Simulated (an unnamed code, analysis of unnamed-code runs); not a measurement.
# TaAlO4 (C2/m), nudged elastic band: V_O hop (2.6 Å) (q = 0)

Aim: the barrier of one jump in TaAlO4 (C2/m) at charge 0: V_O hop (2.6 Å). The model is a cell of 48 host atoms with 1 O taken out; O is the atom that moves.

Program: the unnamed code. Level of theory: plane-wave PAW DFT, LDA; nudged elastic band between two relaxed defect structures. Results are calculated unless marked as measured.

## Step 1: Starting point

The cell holds 47 atoms: 8 Ta, 8 Al and 31 O. Its edges and angles: a = 7.420 Å, b = 11.800 Å, c = 12.622 Å, α = 35.2°, β = 95.8°, γ = 78.5°. It derives from TaAlO4 (space group C2/m). Nearest the centre at fractional (0.422, 0.582, 0.578): O26 at 1.28 Å, Al10 at 1.40 Å, Ta3 at 1.77 Å, O17 at 2.31 Å, O20 at 2.31 Å, O44 at 2.41 Å, O41 at 2.41 Å, Al13 at 2.54 Å.

The cell's shortest repeat is 7.4 Å.

## Step 2: Relaxation of the start point, charge 0

A barrier is counted from a minimum, so both ends are relaxed first. Small random displacements break the symmetry of the ideal sites, so that the defect can distort if it gains by it.

q0.start/input.yaml

```yaml
crystal:
  lattice:
    - [-1.95138912, 3.74990732, 6.0985647]
    - [10.10038375, 0.0, 6.10059767]
    - [12.05177288, 3.74990732, 0.00203297]
  atoms:
    - { symbol: Ta, position: [0.06302152, 0.16895866, 0.43697848] }
    - { symbol: Ta, position: [0.06302152, 0.16895866, 0.93697848] }
    - { symbol: Ta, position: [0.56302152, 0.66895866, 0.43697848] }
    - { symbol: Ta, position: [0.56302152, 0.66895866, 0.93697848] }
    - { symbol: Ta, position: [0.43697848, 0.33104134, 0.06302152] }
    - { symbol: Ta, position: [0.43697848, 0.33104134, 0.56302152] }
    - { symbol: Ta, position: [0.93697848, 0.83104134, 0.06302152] }
    - { symbol: Ta, position: [0.93697848, 0.83104134, 0.56302152] }
    - { symbol: Al, position: [0.31007227, 0.51089678, 0.18992773] }
    - { symbol: Al, position: [0.31007227, 0.51089678, 0.68992773] }
    - { symbol: Al, position: [0.81007227, 0.01089678, 0.18992773] }
    - { symbol: Al, position: [0.81007227, 0.01089678, 0.68992773] }
    - { symbol: Al, position: [0.18992773, 0.98910322, 0.31007227] }
    - { symbol: Al, position: [0.18992773, 0.98910322, 0.81007227] }
    - { symbol: Al, position: [0.68992773, 0.48910322, 0.31007227] }
    - { symbol: Al, position: [0.68992773, 0.48910322, 0.81007227] }
    - { symbol: O, position: [0.27995597, 0.92200693, 0.22004403] }
    - { symbol: O, position: [0.27995597, 0.92200693, 0.72004403] }
    - { symbol: O, position: [0.77995597, 0.42200693, 0.22004403] }
    - { symbol: O, position: [0.77995597, 0.42200693, 0.72004403] }
    - { symbol: O, position: [0.22004403, 0.57799307, 0.27995597] }
    - { symbol: O, position: [0.22004403, 0.57799307, 0.77995597] }
    - { symbol: O, position: [0.72004403, 0.07799307, 0.27995597] }
    - { symbol: O, position: [0.72004403, 0.07799307, 0.77995597] }
    - { symbol: O, position: [0.40410017, 0.46192015, 0.09589983] }
    - { symbol: O, position: [0.40410017, 0.46192015, 0.59589983] }
    - { symbol: O, position: [0.90410017, 0.96192015, 0.09589983] }
    - { symbol: O, position: [0.90410017, 0.96192015, 0.59589983] }
    - { symbol: O, position: [0.09589983, 0.03807985, 0.40410017] }
    - { symbol: O, position: [0.09589983, 0.03807985, 0.90410017] }
    - { symbol: O, position: [0.59589983, 0.53807985, 0.40410017] }
    - { symbol: O, position: [0.59589983, 0.53807985, 0.90410017] }
    - { symbol: O, position: [0.30752488, 0.16616639, 0.19247512] }
    - { symbol: O, position: [0.30752488, 0.16616639, 0.69247512] }
    - { symbol: O, position: [0.80752488, 0.66616639, 0.19247512] }
    - { symbol: O, position: [0.80752488, 0.66616639, 0.69247512] }
    - { symbol: O, position: [0.19247512, 0.33383361, 0.30752488] }
    - { symbol: O, position: [0.19247512, 0.33383361, 0.80752488] }
    - { symbol: O, position: [0.69247512, 0.83383361, 0.30752488] }
    - { symbol: O, position: [0.69247512, 0.83383361, 0.80752488] }
    - { symbol: O, position: [0.06023121, 0.79760417, 0.43976879] }
    - { symbol: O, position: [0.06023121, 0.79760417, 0.93976879] }
    - { symbol: O, position: [0.56023121, 0.29760417, 0.43976879] }
    - { symbol: O, position: [0.56023121, 0.29760417, 0.93976879] }
    - { symbol: O, position: [0.43976879, 0.70239583, 0.06023121] }
    - { symbol: O, position: [0.93976879, 0.20239583, 0.06023121] }
    - { symbol: O, position: [0.93976879, 0.20239583, 0.56023121] }
basis:
  ecutwfc: 420
  xc_grid: 2
hamiltonian:
  xc: lda
kpoints:
  mp_grid: { grid: [1, 1, 1] }
scf:
  occupations: { method: fixed }
  max_iter: 60
output:
  forces: true
relax:
  f_tol: 0.015
  max_steps: 70
  random_displacement: { amplitude: 0.03, seed: 579 }
```

Command:

```console
$ dft run input.yaml --threads 4 --pin off --max-ram 7536MiB --backend cpu --events-out ev --progress --plain --runs-dir out
```

Numbers of over 12 decimals in the logs are rounded to 6 here.

Log:

```text
[... repeated set-up lines and file paths are left out, and long positions are rounded to six places ...]
The last accepted step is kept in <dir> (removed where the run ends without a failure and the disk answers)
Engine: dft, x86_64-unknown-linux-gnu
Pseudopotentials: kind: paw
Pseudopotential: Ta, paw, valence charge 13, recommended cutoff 420 eV (normal), Ta.paw
Pseudopotential: Al, paw, valence charge 3, recommended cutoff 420 eV (normal), Al.paw
Pseudopotential: O, paw, valence charge 6, recommended cutoff 420 eV (normal), O.paw
Functional definition: SPW92
  exchange = slater_x
  correlation = pw_c
Crystal: 47 atoms, lattice volume = 551.255 Å³
Basis set: ecut = 420 eV, 10815 PW (Γ), exchange–correlation on 100×160×180 points (8 copies of the dense FFT grid, shifted against one another)
Bands: 204, of which v1, the nominal top of the filled ones, is band 157 counted from 1 (156 counted from 0)
Symmetry: 1 space group operations
k-points: 1
Non-local potential: Ta, projectors of the file, l = 0: 3, l = 1: 2, l = 2: 2, l = 3: 1
Non-local potential: Al, projectors of the file, l = 0: 2, l = 1: 2, l = 2: 1
Non-local potential: O, projectors of the file, l = 0: 2, l = 1: 2, l = 2: 1
PAW form: soft (Blöchl's): semilocal exchange-correlation on the pseudo side does not see the compensation charge
PAW frozen core: Ta, regenerated for the run's functional, and the local potential with it (the file was generated under x = pbe(κ = 0.804, μ = 0.219515), c = pbe(β = 0.066725))
PAW frozen core: Al, regenerated for the run's functional, and the local potential with it (the file was generated under x = pbe(κ = 0.804, μ = 0.219515), c = pbe(β = 0.066725))
PAW frozen core: O, regenerated for the run's functional, and the local potential with it (the file was generated under x = pbe(κ = 0.804, μ = 0.219515), c = pbe(β = 0.066725))
PAW one-centre angular grid: Ta, 590 points (default); XC on 64 Gauss nodes
PAW one-centre angular grid: Al, 110 points (default); XC on 64 Gauss nodes
PAW one-centre angular grid: O, 110 points (default); XC on 64 Gauss nodes
Initial density: superposition of atomic densities (neutral atoms: chi_scale 0, normalization atom), corrected by the library's trained network
Initial wavefunctions: pseudopotential atomic-orbital guess
Functional: x = slater, c = lda
SCF iter   1: F=—  HF=-98838.658755 eV  |F-HF|=—  |Δ(HF+E_count)|=         —  Δρ=2.04e-2  dr2=2.45e0  ethr=1.77e-3  ⟨swp⟩=6.0  Hψ=742  notcnv=0  defer=43
preconditioner: auto → Resta (q_TF=auto, 2.484 Å⁻¹)  ε∞=4.7  [insulator: Δε(μ)=2.035 eV  Ē_g=12.984 eV  n_scr=128 (ndim 8)  ℏωp=25.0 eV  f_vac=0.094  ε∞_Penn≈4.7]
SCF iter   2: F=—  HF=-98838.116066 eV  |F-HF|=—  |Δ(HF+E_count)|=   5.43e-1  Δρ=7.06e-3  dr2=2.19e-1  ethr=7.80e-4  ⟨swp⟩=2.0  Hψ=315  notcnv=0  defer=43
SCF iter   3: F=—  HF=-98838.068827 eV  |F-HF|=—  |Δ(HF+E_count)|=   4.72e-2  Δρ=2.79e-3  dr2=5.80e-2  ethr=6.99e-5  ⟨swp⟩=3.0  Hψ=264  notcnv=0  defer=43
automatic band count: iteration 3 solves 202 bands in place of 204: the levels show a gap, and the empty bands left out lie too high to hold charge; the band table lists the bands solved (type scf.n_extra_bands for more)
SCF iter   4: F=—  HF=-98838.053984 eV  |F-HF|=—  |Δ(HF+E_count)|=   1.48e-2  Δρ=1.66e-3  dr2=1.60e-2  ethr=1.85e-5  ⟨swp⟩=4.0  Hψ=245  notcnv=0  defer=43
SCF iter   5: F=—  HF=-98838.049997 eV  |F-HF|=—  |Δ(HF+E_count)|=   3.99e-3  Δρ=3.22e-4  dr2=1.01e-3  ethr=5.09e-6  ⟨swp⟩=2.0  Hψ=302  notcnv=0  defer=43
SCF iter   6: F=—  HF=-98838.049796 eV  |F-HF|=—  |Δ(HF+E_count)|=   2.00e-4  Δρ=2.15e-4  dr2=2.46e-4  ethr=3.23e-7  ⟨swp⟩=2.0  Hψ=304  notcnv=0  defer=43
SCF iter   7: F=—  HF=-98838.049754 eV  |F-HF|=—  |Δ(HF+E_count)|=   4.27e-5  Δρ=6.16e-5  dr2=2.89e-5  ethr=7.82e-8  ⟨swp⟩=2.0  Hψ=286  notcnv=0  defer=43
SCF iter   8: F=-98838.049755 eV  HF=-98838.049755 eV  |F-HF|=2.27e-7  |Δ(HF+E_count)|=   1.47e-6  Δρ=2.02e-5  dr2=2.78e-6  ethr=1.79e-9  ⟨swp⟩=5.0  Hψ=643  notcnv=0
SCF 1 converged in 8 iterations: F = -98838.049755 eV  dr2 = 2.78e-6
  greatest PAW one-centre occupation: 1.000 electrons in one spin orbital (limit 2), on the Ta atom at site 7 (counted from 0), in its partial waves of l = 0
relax step   1: F+E_penalty+E_count = -98838.04975495 eV  Δ(F+E_penalty+E_count) = +0.000e0 eV  max|allowed force component| = 1.566e0 eV/Å  Δτ_max = 0.0000 Å  (8 SCF iters, dr2 threshold 5.63e-6 eV, accepted)
[... the SCF cycles and remarks between the steps are left out from here to the last step ...]
relax step   2: F+E_penalty+E_count = -98838.35893774 eV  Δ(F+E_penalty+E_count) = -3.092e-1 eV  max|allowed force component| = 5.820e-1 eV/Å  Δτ_max = 0.0418 Å  (6 SCF iters, dr2 threshold 1.00e-4 eV, accepted)
relax step   3: F+E_penalty+E_count = -98838.43106448 eV  Δ(F+E_penalty+E_count) = -7.213e-2 eV  max|allowed force component| = 2.087e-1 eV/Å  Δτ_max = 0.0379 Å  (6 SCF iters, dr2 threshold 2.12e-5 eV, accepted)
relax step   4: F+E_penalty+E_count = -98838.43673529 eV  Δ(F+E_penalty+E_count) = -5.671e-3 eV  max|allowed force component| = 1.049e-1 eV/Å  Δτ_max = 0.0159 Å  (6 SCF iters, dr2 threshold 5.60e-6 eV, accepted)
relax step   5: F+E_penalty+E_count = -98838.43880346 eV  Δ(F+E_penalty+E_count) = -2.068e-3 eV  max|allowed force component| = 1.446e-2 eV/Å  Δτ_max = 0.0084 Å  (5 SCF iters, dr2 threshold 1.41e-6 eV, accepted)
iter 1 solved again at ethr=4.43e-10 eV; its pass at ethr=3.10e-3 eV (dr2=1.39e-6 eV) is discarded
SCF iter   1: F=—  HF=-98838.438805 eV  |F-HF|=—  |Δ(HF+E_count)|=         —  Δρ=1.55e-5  dr2=1.39e-6  ethr=4.43e-10  ⟨swp⟩=1.0  Hψ=428  notcnv=0  defer=37
automatic band count: iteration 1 solves 202 bands in place of 204: the levels show a gap, and the empty bands left out lie too high to hold charge; the band table lists the bands solved (type scf.n_extra_bands for more)
SCF iter   2: F=—  HF=-98838.438804 eV  |F-HF|=—  |Δ(HF+E_count)|=   2.37e-7  Δρ=6.27e-6  dr2=3.20e-7  ethr=4.43e-10  ⟨swp⟩=2.0  Hψ=275  notcnv=0  defer=37
SCF iter   3: F=—  HF=-98838.438804 eV  |F-HF|=—  |Δ(HF+E_count)|=   3.54e-8  Δρ=3.28e-6  dr2=1.36e-7  ethr=3.18e-11  ⟨swp⟩=4.0  Hψ=603  notcnv=0
SCF iter   4: F=-98838.438804 eV  HF=-98838.438804 eV  |F-HF|=5.30e-8  |Δ(HF+E_count)|=   4.34e-9  Δρ=3.61e-6  dr2=7.44e-8  ethr=3.18e-11  ⟨swp⟩=4.0  Hψ=596  notcnv=0
SCF 6 converged in 4 iterations: F = -98838.438804 eV  dr2 = 7.44e-8
relax step   6: F+E_penalty+E_count = -98838.43880420 eV  Δ(F+E_penalty+E_count) = -7.361e-7 eV  max|allowed force component| = 1.439e-2 eV/Å  Δτ_max = 0.0000 Å  (4 SCF iters, accepted)
SCF converged after 4 iterations
Free energy (F): -98838.438804 eV
Harris-Foulkes:  -98838.438804 eV  (|F-HF|=5.30e-8)
Internal energy: -98838.438804 eV  (E = F + TS)
E sigma→0 (E₀):  -98838.438804 eV
Fermi energy:    9.096189 eV
--- Per-component energies (eV) ---
  E_band       = -2147.932991
  E_kinetic    = 8571.850094
  E_local      = -21791.297609  (includes V_loc(G=0)·N_el)
  E_nonlocal   = 1797.433052
  E_hartree    = 8088.781641
  E_xc         = -4302.611675
  E_vxc        = -4764.600995  (∫ρ·V_xc dr)
  E_paw        = -73317.372715  (= ΣΔE_a)
  E_vpaw       = -2138.957626  (= ΣTr[D̂ρ^β])
  E_aug_tail   = 0.079616  (compensation charges beyond the density's cutoff)
  E_ewald      = -17890.822728
  E_core_change = 5.521521  (= ΣΔE_core)
  E_smearing   = -0.000000  (= −TS)
  E_closure    = -0.000000  (closes the sum)
  Σ components = -98838.438804   (vs F -98838.438804, Δ=0.00e0)
--- Forces (eV/Å), atoms counted from 1 ---
  atom   1  Ta    -0.00732179     0.00126251    -0.00420810
  atom   2  Ta     0.00508170    -0.00046886     0.00410706
  atom   3  Ta     0.00332881    -0.00104591     0.00132657
  [... 6 atoms left out ...]
  atom  10  Al     0.00173961     0.00152718    -0.00222445
  [... 2 atoms left out ...]
  atom  13  Al     0.00333857    -0.00393933    -0.00616691
  [... 2 atoms left out ...]
  atom  16  Al     0.00367005     0.00120591    -0.00852706
  atom  17  O     -0.00062090    -0.00194382     0.00147806
  [... 2 atoms left out ...]
  atom  20  O     -0.00171025     0.00355446     0.00197966
  [... 5 atoms left out ...]
  atom  26  O     -0.00337396     0.00064814    -0.00485335
  [... 4 atoms left out ...]
  atom  31  O     -0.01438827    -0.00036429    -0.00890007
  [... 9 atoms left out ...]
  atom  41  O     -0.00070667    -0.00050249     0.00449916
  [... 2 atoms left out ...]
  atom  44  O     -0.00103536    -0.00034995     0.00400735
  [... 3 atoms left out ...]
  max |Σ_I F_I| component: 1.09e-4 eV/Å
--- Relaxed structure (6 steps of the walk, 6 accepted, 0 SCFs on fresh bases) ---
  F+E_penalty+E_count = -98838.43880420 eV   max|allowed force component| = 1.439e-2 eV/Å
  atoms:
    - { symbol: Ta, position: [0.062783, 0.168725, 0.436057] }
    - { symbol: Ta, position: [0.063670, 0.167788, 0.935989] }
    - { symbol: Ta, position: [0.562551, 0.670905, 0.437139] }
    [... 6 atoms left out ...]
    - { symbol: Al, position: [0.309962, 0.510198, 0.689693] }
    [... 2 atoms left out ...]
    - { symbol: Al, position: [0.185861, 0.993395, 0.304797] }
    [... 2 atoms left out ...]
    - { symbol: Al, position: [0.695024, 0.484265, 0.813953] }
    - { symbol: O, position: [0.279946, 0.925116, 0.218243] }
    [... 2 atoms left out ...]
    - { symbol: O, position: [0.781368, 0.423673, 0.719752] }
    [... 5 atoms left out ...]
    - { symbol: O, position: [0.403617, 0.463661, 0.595993] }
    [... 4 atoms left out ...]
    - { symbol: O, position: [0.592229, 0.534775, 0.407446] }
    [... 9 atoms left out ...]
    - { symbol: O, position: [0.063424, 0.797121, 0.439735] }
    [... 2 atoms left out ...]
    - { symbol: O, position: [0.559950, 0.300625, 0.936244] }
    [... 3 atoms left out ...]
```

Wall time 6.1 s (4 threads of AMD EPYC 9R45, shared host); peak memory 0.73 GiB; 21 s of CPU time.

The steps of the relaxation:

```csv
step,energy less that of the first step (eV),largest force component (eV/Å)
1,0.0000,1.5658
2,-0.3092,0.5820
3,-0.3813,0.2087
4,-0.3870,0.1049
5,-0.3890,0.0145
6,-0.3890,0.0144
```

The atoms that moved most (Å, from the sites as typed, ahead of the random displacement):

```csv
atom,dx,dy,dz,length
O31,0.015,0.000,-0.043,0.045
Al16,-0.012,0.035,0.001,0.037
Al13,-0.012,-0.034,0.001,0.036
O22,-0.004,0.000,0.035,0.035
O36,-0.011,0.024,-0.002,0.027
O33,-0.012,-0.024,-0.002,0.027
Ta2,-0.025,0.000,-0.004,0.025
Ta3,0.023,0.000,0.009,0.025
```

Neighbours of O26 at the end:

```csv
atom,distance (Å)
Al10,1.805
Ta6,1.883
Ta3,2.237
O31,2.490
O38,2.653
O17,2.811
O20,2.811
O41,2.843
O44,2.844
```

This step gave:

- free energy: -98838.4388 eV
- largest move from the ideal geometry of this structure, a common shift of the far atoms taken out: 0.04540 Å

The relaxation gained 0.389 eV and ended with a largest force component of 0.014 eV/Å.

## Step 3: Relaxation of the end point, charge 0

The end point is relaxed in the same cell and settings, so that the two energies compare.

q0.end/input.yaml

```yaml
crystal:
  lattice:
    - [-1.95138912, 3.74990732, 6.0985647]
    - [10.10038375, 0.0, 6.10059767]
    - [12.05177288, 3.74990732, 0.00203297]
  atoms:
    - { symbol: Ta, position: [0.06302152, 0.16895866, 0.43697848] }
    - { symbol: Ta, position: [0.06302152, 0.16895866, 0.93697848] }
    - { symbol: Ta, position: [0.56302152, 0.66895866, 0.43697848] }
[... 6 atom lines left out ...]
    - { symbol: Al, position: [0.31007227, 0.51089678, 0.68992773] }
[... 2 atom lines left out ...]
    - { symbol: Al, position: [0.18992773, 0.98910322, 0.31007227] }
[... 2 atom lines left out ...]
    - { symbol: Al, position: [0.68992773, 0.48910322, 0.81007227] }
    - { symbol: O, position: [0.27995597, 0.92200693, 0.22004403] }
[... 2 atom lines left out ...]
    - { symbol: O, position: [0.77995597, 0.42200693, 0.72004403] }
[... 1 atom line left out ...]
    - { symbol: O, position: [0.22004403, 0.57799307, 0.77995597] }
[... 3 atom lines left out ...]
    - { symbol: O, position: [0.439673, 0.702236, 0.560327] }
[... 4 atom lines left out ...]
    - { symbol: O, position: [0.59589983, 0.53807985, 0.40410017] }
[... 6 atom lines left out ...]
    - { symbol: O, position: [0.19247512, 0.33383361, 0.80752488] }
[... 2 atom lines left out ...]
    - { symbol: O, position: [0.06023121, 0.79760417, 0.43976879] }
[... 2 atom lines left out ...]
    - { symbol: O, position: [0.56023121, 0.29760417, 0.93976879] }
[... 2 atom lines left out ...]
    - { symbol: O, position: [0.93976879, 0.20239583, 0.56023121] }
basis:
  ecutwfc: 420
  xc_grid: 2
hamiltonian:
  xc: lda
kpoints:
  mp_grid: { grid: [1, 1, 1] }
scf:
  occupations: { method: fixed }
  max_iter: 60
output:
  forces: true
relax:
  f_tol: 0.015
  max_steps: 70
  random_displacement: { amplitude: 0.03, seed: 579 }
```

Log:

```text
[...]
Crystal: 47 atoms, lattice volume = 551.255 Å³
Basis set: ecut = 420 eV, 10815 PW (Γ), exchange–correlation on 100×160×180 points (8 copies of the dense FFT grid, shifted against one another)
Bands: 204, of which v1, the nominal top of the filled ones, is band 157 counted from 1 (156 counted from 0)
Symmetry: 1 space group operations
k-points: 1
[...]
SCF iter   1: F=—  HF=-98838.596767 eV  |F-HF|=—  |Δ(HF+E_count)|=         —  Δρ=2.06e-2  dr2=2.40e0  ethr=1.77e-3  ⟨swp⟩=6.0  Hψ=743  notcnv=0  defer=45
[...]
SCF iter   8: F=-98838.012436 eV  HF=-98838.012437 eV  |F-HF|=1.27e-6  |Δ(HF+E_count)|=   1.41e-6  Δρ=2.50e-5  dr2=4.25e-6  ethr=1.79e-9  ⟨swp⟩=5.0  Hψ=724  notcnv=0
SCF 1 converged in 8 iterations: F = -98838.012436 eV  dr2 = 4.25e-6
[...]
max |Σ_I F_I| component: 1.09e-4 eV/Å
--- Relaxed structure (7 steps of the walk, 6 accepted, 0 SCFs on fresh bases) ---
  F+E_penalty+E_count = -98838.43923833 eV   max|allowed force component| = 7.924e-3 eV/Å
  atoms:
    - { symbol: Ta, position: [0.063427, 0.168949, 0.436258] }
    - { symbol: Ta, position: [0.063029, 0.167902, 0.936572] }
    - { symbol: Ta, position: [0.562637, 0.668365, 0.436982] }
[...]
- { symbol: Al, position: [0.314071, 0.506613, 0.685533] }
[...]
- { symbol: Al, position: [0.188142, 0.989434, 0.309018] }
[...]
- { symbol: Al, position: [0.690588, 0.486985, 0.811466] }
    - { symbol: O, position: [0.280855, 0.921848, 0.218895] }
[...]
- { symbol: O, position: [0.780706, 0.421981, 0.718764] }
[...]
- { symbol: O, position: [0.438428, 0.698053, 0.561179] }
    [... 4 atoms left out ...]
    - { symbol: O, position: [0.592655, 0.535156, 0.407034] }
    [... 9 atoms left out ...]
    - { symbol: O, position: [0.060971, 0.796322, 0.438760] }
    [... 2 atoms left out ...]
    - { symbol: O, position: [0.560847, 0.296439, 0.938645] }
    [... 3 atoms left out ...]
[key lines of the parts left out:]
SCF converged after 5 iterations
Free energy (F): -98838.439238 eV
Fermi energy:    8.900537 eV
```

The job ended after 7.3 s (4 threads; peak memory 0.73 GiB; 24 s of CPU time).

The steps of the relaxation:

```csv
step,energy less that of the first step (eV),largest force component (eV/Å)
1,0.0000,1.5884
2,-0.3232,0.6429
3,-0.3915,0.3375
4,-0.4252,0.0964
5,-0.4238,0.1054
6,-0.4267,0.0194
7,-0.4268,0.0079
```

Relaxation step 5 was tried and not accepted.

The atoms that moved most (Å, from the sites as typed, ahead of the random displacement):

```csv
atom,dx,dy,dz,length
O34,0.114,0.000,0.017,0.115
Al10,-0.104,0.000,-0.002,0.104
Ta6,0.067,0.000,0.016,0.069
O24,0.048,-0.019,-0.021,0.055
O21,0.048,0.018,-0.021,0.055
O39,-0.046,0.000,-0.005,0.046
O26,-0.029,0.000,-0.034,0.044
O31,0.013,0.000,-0.038,0.040
```

Neighbours of O26 at the end:

```csv
atom,distance (Å)
Al10,1.936
Al16,1.941
Al13,1.941
Ta3,2.119
O20,2.470
O17,2.470
O41,2.545
O44,2.545
```

This step gave:

```
free energy                                                                                       : -98838.4392 eV
largest move from the ideal geometry of this structure, a common shift of the far atoms taken out : 0.1167 Å
```

The relaxation gained 0.427 eV and ended with a largest force component of 0.0079 eV/Å. The end lies within 1 meV of the start.

(Part 1 of 3 ends here.)

[Logs are printed without paths, hosts, clocks, repeated set-up lines and the standing remarks that a program may print on its own settings, such as how far it seeks lower states.]

[Hosts, paths, dates, database ids (printed as entryN), source tags and the programs' standing remarks are cut or masked in the printed files.]
